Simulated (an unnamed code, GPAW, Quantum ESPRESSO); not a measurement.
# Monolayer T-VSe2: surface electronic structure, part 5 of 8

Aim: the bands that angle-resolved photoemission would see on monolayer T-VSe2, and the vacuum level. The plain 1×1 cell leaves out the charge-density wave that the real sheet forms.

unnamed code, Quantum ESPRESSO 7.5 and GPAW 26.7.0; DFT, PBEsol, plane-wave PAW, default files, scalar-relativistic (the session's first sound run).

So far, work function, upper face (eV): step 2 (relaxation, PBEsol) 5.11; step 3 (layer-resolved bands, DOS and potential, PBEsol) 5.08; step 4 (with LDA) 5.35; step 5 (with spin–orbit coupling, PBEsol spin-orbit) 5.08; step 7 (Quantum ESPRESSO: planar potential) 5.08.

### 8. Projected DOS and spectra

Level of this step: DFT, PBEsol, plane waves, ultrasoft GBRV pseudopotentials, scalar-relativistic (Quantum ESPRESSO).

projwfc.x splits the states by atom and shell, which the spectra need, since each shell has its own cross section.

projwfc.in reads:

```
&projwfc
  prefix = 'pes'
  outdir = './tmp'
  filpdos = 'pes'
  ngauss = 0
  degauss = 0.00882
  DeltaE = 0.05
  Emin = -30.37
  Emax = 11.63
/
```

Run with:

```bash
OMP_NUM_THREADS=1 mpirun -n 4 projwfc.x -in projwfc.in > projwfc.out
```

Log:

```text
[banner, memory and clock lines left out]
Program PROJWFC v.7.5 starts

          URL

     ./tmp/pes.save/

     IMPORTANT: XC functional enforced from input :
     Exchange-correlation= PBESOL
                           (   1   4  10   8   0   0   0)
     Any further DFT definition will be discarded
     Please, verify this is what you really want

     negative rho (up, down):  7.896E-04 1.488E-03

     Gaussian broadening (read from input): ngauss,degauss=   0    0.008820

     Calling projwave ....
     one sub-group per band group will be used

     linear algebra parallelized on   4 procs

  Problem Sizes
  natomwfc =           18
  nx       =            9
  nbnd     =           21
  nkstot   =           38
  npwx     =         1330
  nkb      =           54

     Atomic states used for projection
     (read from pseudopotential files):

     state #   1: atom   1 (Se ), wfc  1 (l=0 m= 1)
     state #   2: atom   1 (Se ), wfc  2 (l=1 m= 1)
     state #   3: atom   1 (Se ), wfc  2 (l=1 m= 2)
     state #   4: atom   1 (Se ), wfc  2 (l=1 m= 3)
     state #   5: atom   2 (V  ), wfc  1 (l=0 m= 1)
     state #   6: atom   2 (V  ), wfc  2 (l=1 m= 1)
     state #   7: atom   2 (V  ), wfc  2 (l=1 m= 2)
     state #   8: atom   2 (V  ), wfc  2 (l=1 m= 3)
     state #   9: atom   2 (V  ), wfc  3 (l=0 m= 1)
     state #  10: atom   2 (V  ), wfc  4 (l=2 m= 1)
     state #  11: atom   2 (V  ), wfc  4 (l=2 m= 2)
     state #  12: atom   2 (V  ), wfc  4 (l=2 m= 3)
     state #  13: atom   2 (V  ), wfc  4 (l=2 m= 4)
     state #  14: atom   2 (V  ), wfc  4 (l=2 m= 5)
     state #  15: atom   3 (Se ), wfc  1 (l=0 m= 1)
     state #  16: atom   3 (Se ), wfc  2 (l=1 m= 1)
     state #  17: atom   3 (Se ), wfc  2 (l=1 m= 2)
     state #  18: atom   3 (Se ), wfc  2 (l=1 m= 3)

 k =   0.0000000000  0.0000000000  0.0000000000
==== e(   1) =   -65.19284 eV ====
     psi = 0.977*[#   5]+0.007*[#   2]+0.007*[#  16]+0.005*[#   9]+0.001*[#   1]
          +0.001*[#  15]
    |psi|^2 = 1.000
==== e(   2) =   -39.14810 eV ====
     psi = 0.499*[#   7]+0.499*[#   8]
    |psi|^2 = 1.000
==== e(   3) =   -39.14810 eV ====
     psi = 0.499*[#   7]+0.499*[#   8]
    |psi|^2 = 1.000
==== e(   4) =   -39.09436 eV ====
     psi = 0.992*[#   6]+0.003*[#   1]+0.003*[#  15]+0.001*[#   2]+0.001*[#  16]

    |psi|^2 = 1.000
==== e(   5) =   -14.79781 eV ====
     psi = 0.391*[#   9]+0.295*[#   1]+0.295*[#  15]+0.009*[#   5]+0.004*[#   2]
          +0.004*[#  16]
    |psi|^2 = 1.000
==== e(   6) =   -13.77190 eV ====
     psi = 0.495*[#   1]+0.495*[#  15]+0.005*[#   6]+0.001*[#   2]+0.001*[#  16]

    |psi|^2 = 0.996
==== e(   7) =    -5.66063 eV ====
     psi = 0.333*[#   2]+0.333*[#  16]+0.186*[#  10]+0.047*[#   9]+0.040*[#   1]
          +0.040*[#  15]+0.012*[#   5]
    |psi|^2 = 0.990
==== e(   8) =    -2.90162 eV ====
     psi = 0.247*[#  13]+0.247*[#  14]+0.086*[#   3]+0.086*[#   4]+0.086*[#  17]
          +0.086*[#  18]+0.078*[#  11]+0.078*[#  12]
    |psi|^2 = 0.993
==== e(   9) =    -2.90162 eV ====
     psi = 0.247*[#  13]+0.247*[#  14]+0.086*[#   3]+0.086*[#   4]+0.086*[#  17]
          +0.086*[#  18]+0.078*[#  11]+0.078*[#  12]
    |psi|^2 = 0.993
==== e(  10) =    -2.29579 eV ====
     psi = 0.496*[#   2]+0.496*[#  16]+0.003*[#   6]
    |psi|^2 = 0.996
==== e(  11) =    -0.83718 eV ====
     psi = 0.344*[#  11]+0.344*[#  12]+0.147*[#  13]+0.147*[#  14]+0.002*[#   3]
          +0.002*[#   4]+0.002*[#  17]+0.002*[#  18]
    |psi|^2 = 0.989
==== e(  12) =    -0.83718 eV ====
     psi = 0.344*[#  11]+0.344*[#  12]+0.147*[#  13]+0.147*[#  14]+0.002*[#   3]
          +0.002*[#   4]+0.002*[#  17]+0.002*[#  18]
    |psi|^2 = 0.989
==== e(  13) =    -0.58363 eV ====
     psi = 0.784*[#  10]+0.091*[#   2]+0.091*[#  16]+0.006*[#   1]+0.006*[#  15]
          +0.002*[#   9]+0.001*[#   5]
    |psi|^2 = 0.981
==== e(  14) =     0.44730 eV ====
     psi = 0.247*[#   3]+0.247*[#   4]+0.247*[#  17]+0.247*[#  18]
    |psi|^2 = 0.991
==== e(  15) =     0.44730 eV ====
     psi = 0.247*[#   3]+0.247*[#   4]+0.247*[#  17]+0.247*[#  18]
    |psi|^2 = 0.991
==== e(  16) =     2.93749 eV ====
     psi = 0.161*[#   3]+0.161*[#   4]+0.161*[#  17]+0.161*[#  18]+0.103*[#  13]
          +0.103*[#  14]+0.072*[#  11]+0.072*[#  12]
    |psi|^2 = 0.995
[...]
psi = 0.161*[#   3]+0.161*[#   4]+0.161*[#  17]+0.161*[#  18]+0.103*[#  13]
          +0.103*[#  14]+0.072*[#  11]+0.072*[#  12]
[...]
psi = 0.108*[#   9]+0.031*[#   1]+0.031*[#  15]+0.013*[#   2]+0.013*[#  16]
          +0.010*[#  10]
[...]
psi = 0.112*[#   9]+0.032*[#   1]+0.032*[#  15]+0.013*[#   2]+0.013*[#  16]
          +0.005*[#  10]
[...]
psi = 0.001*[#   1]+0.001*[#  15]
[...]
k =   0.0000000000  0.0962250449  0.0000000000
[...]
psi = 0.978*[#   5]+0.007*[#   2]+0.007*[#  16]+0.004*[#   9]+0.001*[#   1]
          +0.001*[#  15]
[...]
psi = 0.499*[#   7]+0.499*[#   8]
[...]
psi = 0.499*[#   7]+0.499*[#   8]
[...]
psi = 0.992*[#   6]+0.002*[#   1]+0.002*[#  15]+0.001*[#   2]+0.001*[#  16]

[...]
+0.005*[#  16]+0.001*[#   3]+0.001*[#   4]+0.001*[#  17]+0.001*[#  18]

[...]
+0.002*[#   3]+0.002*[#   4]+0.002*[#  17]+0.002*[#  18]
[...]
+0.039*[#  15]+0.011*[#   5]
[...]
+0.074*[#   4]+0.074*[#  17]+0.074*[#  18]+0.063*[#  11]+0.063*[#  12]

[...]
+0.089*[#  18]+0.088*[#  11]+0.088*[#  12]
[...]
+0.023*[#   4]+0.023*[#  17]+0.023*[#  18]+0.003*[#   6]
[...]
+0.064*[#   3]+0.064*[#   4]+0.064*[#  17]+0.064*[#  18]+0.012*[#   2]
          +0.012*[#  16]+0.007*[#   1]+0.007*[#  15]+0.004*[#   9]
[...]
+0.034*[#   4]+0.034*[#  17]+0.034*[#  18]
[...]
+0.032*[#  13]+0.032*[#  14]+0.010*[#   3]+0.010*[#   4]+0.010*[#  17]
          +0.010*[#  18]+0.008*[#   1]+0.008*[#  15]+0.004*[#   9]+0.001*[#   5]

[...]
+0.039*[#  11]+0.039*[#  12]+0.031*[#  13]+0.031*[#  14]+0.025*[#   2]
          +0.025*[#  16]+0.009*[#   9]+0.006*[#   1]+0.006*[#  15]
[...]
+0.033*[#  12]+0.033*[#  13]+0.033*[#  14]
[...]
+0.110*[#  14]+0.087*[#  11]+0.087*[#  12]+0.009*[#   1]+0.009*[#  15]
          +0.002*[#   2]+0.002*[#  16]
[...]
+0.096*[#  14]+0.083*[#  11]+0.083*[#  12]
[...]
+0.002*[#   8]
[...]
+0.010*[#   4]+0.010*[#  17]+0.010*[#  18]+0.005*[#   9]
[...]
+0.001*[#   8]
[...]
+0.005*[#   3]+0.005*[#   4]+0.005*[#  17]+0.005*[#  18]
[...]
+0.016*[#   2]+0.016*[#  16]
[...]
+0.005*[#  12]+0.003*[#   5]
[...]
psi = 0.030*[#   9]+0.001*[#  11]+0.001*[#  12]
[...]
k =   0.0000000000 -0.5773502691  0.0000000000
[...]
+0.003*[#  18]
[...]
psi = 0.475*[#  13]+0.475*[#  14]+0.025*[#  11]+0.025*[#  12]
[...]
+0.002*[#   2]+0.002*[#  16]
[...]
psi = 0.010*[#   2]+0.010*[#  16]
[...]
psi = 0.002*[#   3]+0.002*[#   4]+0.002*[#  17]+0.002*[#  18]
[...]
k =   0.0833333333  0.1443375673  0.0000000000
[...]
psi = 0.498*[#   7]+0.498*[#   8]+0.001*[#   9]
[...]
psi = 0.499*[#   7]+0.499*[#   8]
[...]
+0.038*[#  15]+0.010*[#   5]
[...]
+0.001*[#   1]+0.001*[#  15]
[...]
psi = 0.002*[#  13]+0.002*[#  14]
[...]
psi = 0.001*[#  13]+0.001*[#  14]
[...]
k =   0.0833333333  0.2405626121  0.0000000000
[...]
psi = 0.499*[#   7]+0.499*[#   8]
[...]
psi = 0.991*[#   6]+0.001*[#   1]+0.001*[#  15]
[...]
k =   0.0833333333  0.3367876570  0.0000000000
[...]
k =   0.0833333333  0.4330127018  0.0000000000
[...]
k =   0.0833333333  0.5292377467  0.0000000000
[...]
k =   0.1666666667  0.2886751346  0.0000000000
[...]
k =   0.1666666667  0.3849001794  0.0000000000
[...]
k =   0.1666666667  0.4811252243  0.0000000000
[...]
k =   0.1666666667  0.5773502691  0.0000000000
[...]
k =   0.2500000000  0.4330127018  0.0000000000
[...]
k =   0.2500000000  0.5292377467  0.0000000000
[...]
psi = 0.496*[#   7]+0.496*[#   8]+0.001*[#   2]+0.001*[#  16]
[...]
k =   0.3333333333  0.5773502691  0.0000000000
[...]
psi = 0.495*[#   7]+0.495*[#   8]+0.002*[#   2]+0.002*[#  16]
[...]
psi = 0.495*[#   7]+0.495*[#   8]+0.002*[#   2]+0.002*[#  16]
[...]
k =   0.0000000000  0.0000000000  0.0000000000
[...]
psi = 0.496*[#   2]+0.496*[#  16]+0.003*[#   6]
[...]
psi = 0.248*[#   3]+0.248*[#   4]+0.248*[#  17]+0.248*[#  18]
[...]
psi = 0.248*[#   3]+0.248*[#   4]+0.248*[#  17]+0.248*[#  18]
[...]
k =   0.0000000000  0.0962250449  0.0000000000
[...]
psi = 0.499*[#   7]+0.499*[#   8]
[...]
psi = 0.499*[#   7]+0.499*[#   8]
[...]
psi = 0.001*[#  13]+0.001*[#  14]
[...]
psi = 0.002*[#   3]+0.002*[#   4]+0.002*[#  17]+0.002*[#  18]
[...]
k =   0.0000000000  0.1924500897  0.0000000000
[...]
psi = 0.497*[#   7]+0.497*[#   8]+0.002*[#   9]
[...]
psi = 0.499*[#   7]+0.499*[#   8]
[...]
psi = 0.003*[#  13]+0.003*[#  14]
[...]
psi = 0.002*[#  13]+0.002*[#  14]
[...]
k =   0.0000000000  0.2886751346  0.0000000000
[...]
+0.002*[#  17]+0.002*[#  18]
[...]
psi = 0.498*[#   7]+0.498*[#   8]
[...]
+0.001*[#  17]+0.001*[#  18]
[...]
+0.002*[#   7]+0.002*[#   8]
[...]
+0.032*[#   1]+0.032*[#  15]+0.007*[#  10]+0.002*[#   9]
[...]
+0.001*[#  11]+0.001*[#  12]
[...]
psi = 0.005*[#  13]+0.005*[#  14]+0.002*[#   9]
[...]
+0.002*[#  11]+0.002*[#  12]
[...]
k =   0.0000000000  0.3849001794  0.0000000000
[...]
+0.001*[#   1]+0.001*[#  15]
[...]
psi = 0.498*[#   7]+0.498*[#   8]
[...]
+0.001*[#   7]+0.001*[#   8]
[...]
+0.013*[#   1]+0.013*[#  15]+0.003*[#   6]+0.003*[#   9]
[...]
+0.007*[#  17]+0.007*[#  18]+0.007*[#   1]+0.007*[#  15]
[...]
+0.011*[#  11]+0.011*[#  12]+0.002*[#   1]+0.002*[#  15]
[...]
+0.126*[#  18]+0.019*[#  13]+0.019*[#  14]
[...]
+0.002*[#  11]+0.002*[#  12]+0.001*[#   5]
[...]
k =   0.0000000000  0.4811252243  0.0000000000
[...]
+0.003*[#  18]+0.002*[#   2]+0.002*[#  16]
[...]
+0.002*[#  15]
[...]
+0.001*[#  18]
[...]
+0.002*[#   8]
[...]
+0.001*[#   8]
[...]
+0.127*[#  18]+0.019*[#  13]+0.019*[#  14]
[...]
+0.001*[#   8]
[...]
+0.022*[#  14]+0.005*[#  11]+0.005*[#  12]+0.002*[#   7]+0.002*[#   8]

[...]
+0.051*[#   2]+0.051*[#  16]+0.008*[#   1]+0.008*[#  15]+0.006*[#   9]
          +0.005*[#   3]+0.005*[#   4]+0.005*[#  17]+0.005*[#  18]
[...]
+0.014*[#   4]+0.014*[#  17]+0.014*[#  18]
[...]
+0.019*[#  17]+0.019*[#  18]+0.017*[#   9]+0.015*[#  11]+0.015*[#  12]
          +0.014*[#   2]+0.014*[#  16]
[...]
+0.074*[#  14]+0.022*[#   1]+0.022*[#  15]+0.020*[#   9]+0.019*[#  10]
          +0.016*[#   3]+0.016*[#   4]+0.016*[#  17]+0.016*[#  18]
[...]
+0.122*[#  18]+0.009*[#  13]+0.009*[#  14]
[...]
+0.006*[#  11]+0.006*[#  12]+0.005*[#   1]+0.005*[#  15]+0.005*[#   2]
          +0.005*[#  16]+0.002*[#   5]+0.002*[#  10]
[...]
psi = 0.318*[#   9]+0.024*[#   2]+0.024*[#  16]+0.013*[#   1]+0.013*[#  15]
          +0.011*[#   3]+0.011*[#   4]+0.011*[#  17]+0.011*[#  18]+0.006*[#   5]
          +0.002*[#  13]+0.002*[#  14]+0.002*[#  11]+0.002*[#  12]
    |psi|^2 = 0.450
==== e(  20) =     6.85363 eV ====
     psi = 0.010*[#   9]+0.007*[#   2]+0.007*[#  13]+0.007*[#  14]+0.007*[#  16]
          +0.004*[#  11]+0.004*[#  12]+0.002*[#   1]+0.002*[#  10]+0.002*[#  15]

    |psi|^2 = 0.058
==== e(  21) =     7.03279 eV ====
     psi = 0.039*[#   9]+0.001*[#  11]+0.001*[#  12]+0.001*[#   1]+0.001*[#   2]
          +0.001*[#   3]+0.001*[#  17]+0.001*[#  18]+0.001*[#   4]+0.001*[#  13]
          +0.001*[#  14]+0.001*[#  15]+0.001*[#  16]
    |psi|^2 = 0.053

 k =   0.0000000000 -0.5773502691  0.0000000000
==== e(   1) =   -64.43688 eV ====
     psi = 0.977*[#   5]+0.007*[#   9]+0.003*[#   3]+0.003*[#   4]+0.003*[#  17]
          +0.003*[#  18]
    |psi|^2 = 1.000
==== e(   2) =   -38.52391 eV ====
     psi = 0.493*[#   7]+0.493*[#   8]+0.004*[#   2]+0.004*[#  16]+0.002*[#   1]
          +0.002*[#  15]
    |psi|^2 = 1.000
==== e(   3) =   -38.45717 eV ====
     psi = 0.498*[#   7]+0.498*[#   8]+0.001*[#   3]+0.001*[#   4]+0.001*[#  17]
          +0.001*[#  18]
    |psi|^2 = 1.000
==== e(   4) =   -38.28681 eV ====
     psi = 0.992*[#   6]+0.002*[#   3]+0.002*[#   4]+0.002*[#  17]+0.002*[#  18]

    |psi|^2 = 1.000
==== e(   5) =   -13.01399 eV ====
     psi = 0.426*[#   1]+0.426*[#  15]+0.038*[#  11]+0.038*[#  12]+0.036*[#   9]
          +0.017*[#  13]+0.017*[#  14]+0.001*[#   2]+0.001*[#  16]
    |psi|^2 = 1.000
==== e(   6) =   -12.89445 eV ====
     psi = 0.487*[#   1]+0.
```

This step gave:

- share of occupied states in no projected shell: 0.0105 of the occupied states in the window
- DOS at the Fermi level: 1.624 states/eV/cell

[end of part 5 of 8]

[Logs are printed without paths, hosts, clocks, repeated set-up lines and the standing remarks that a program may print on its own settings, such as how far it seeks lower states.]

[Hosts, paths, dates, database ids (printed as entryN), source tags and the programs' standing remarks are cut or masked in the printed files.]

[Maps of the electrostatic potential energy from the unnamed code leave out the sawtooth potential of an applied field or a dipole correction, so their vacuum need not be flat; work functions include it.]
